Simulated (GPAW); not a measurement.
Entries from a set of simulations; values are calculated unless marked as measured.

Energy-loss spectra of SiC (Moissanite 3C) at finite momentum. It takes space group F-43m (No. 216, cubic). Conventional cell: a = 4.358 Å, b = 4.358 Å, c = 4.358 Å, α = 90.00°, β = 90.00°, γ = 90.00°. Nearest to Si lie 4 C at 1.89 Å. Nearest to C lie 4 Si at 1.89 Å. Farther neighbours are not listed. The calculation used DFT, PBE, plane-wave PAW (GPAW data sets), scalar-relativistic, RPA, finite momentum transfer (and 3 further levels or steps) in GPAW 26.7.0, with response mesh 18×18×18, line width 0.2 eV, local field cutoff 60 eV, cutoff 500 eV, momentum 0.139 Å⁻¹, RPA kernel in one of its runs. The centre of weight of the strongest loss peak in the window (loss at finite momentum, q = 0.14 per Å) is 22.7 eV and the centre of weight of the strongest loss peak in the window (loss with ALDA, q = 0.14 per Å) is 22.7 eV. It took 4 runs, 3 min in all on 1 thread of Arm Neoverse V1, shared host (the runs of this entry). The centre of weight of the loss peak changes by under 1 % in “loss with ALDA”. At q = 0.14 Å⁻¹ the loss function has distinct maxima near 21.7 eV.  The window ends at 36 eV, and stronger loss can lie above it. Excitons are missing, and the PBE gap shifts the onset of loss.

```xyz
2
Lattice="0.0000 2.1790 2.1790 2.1790 0.0000 2.1790 2.1790 2.1790 0.0000" Properties=species:S:1:pos:R:3 pbc="T T T"
Si    0.0000    0.0000    0.0000
C     3.2685    3.2685    3.2685
```

[Machine, clock and banner lines and Python warnings are left out of the logs.]

[Logs are printed without paths, hosts, clocks, repeated set-up lines and the standing remarks that a program may print on its own settings, such as how far it seeks lower states.]

[Hosts, paths, dates, database ids (printed as entryN), source tags and the programs' standing remarks are cut or masked in the printed files.]
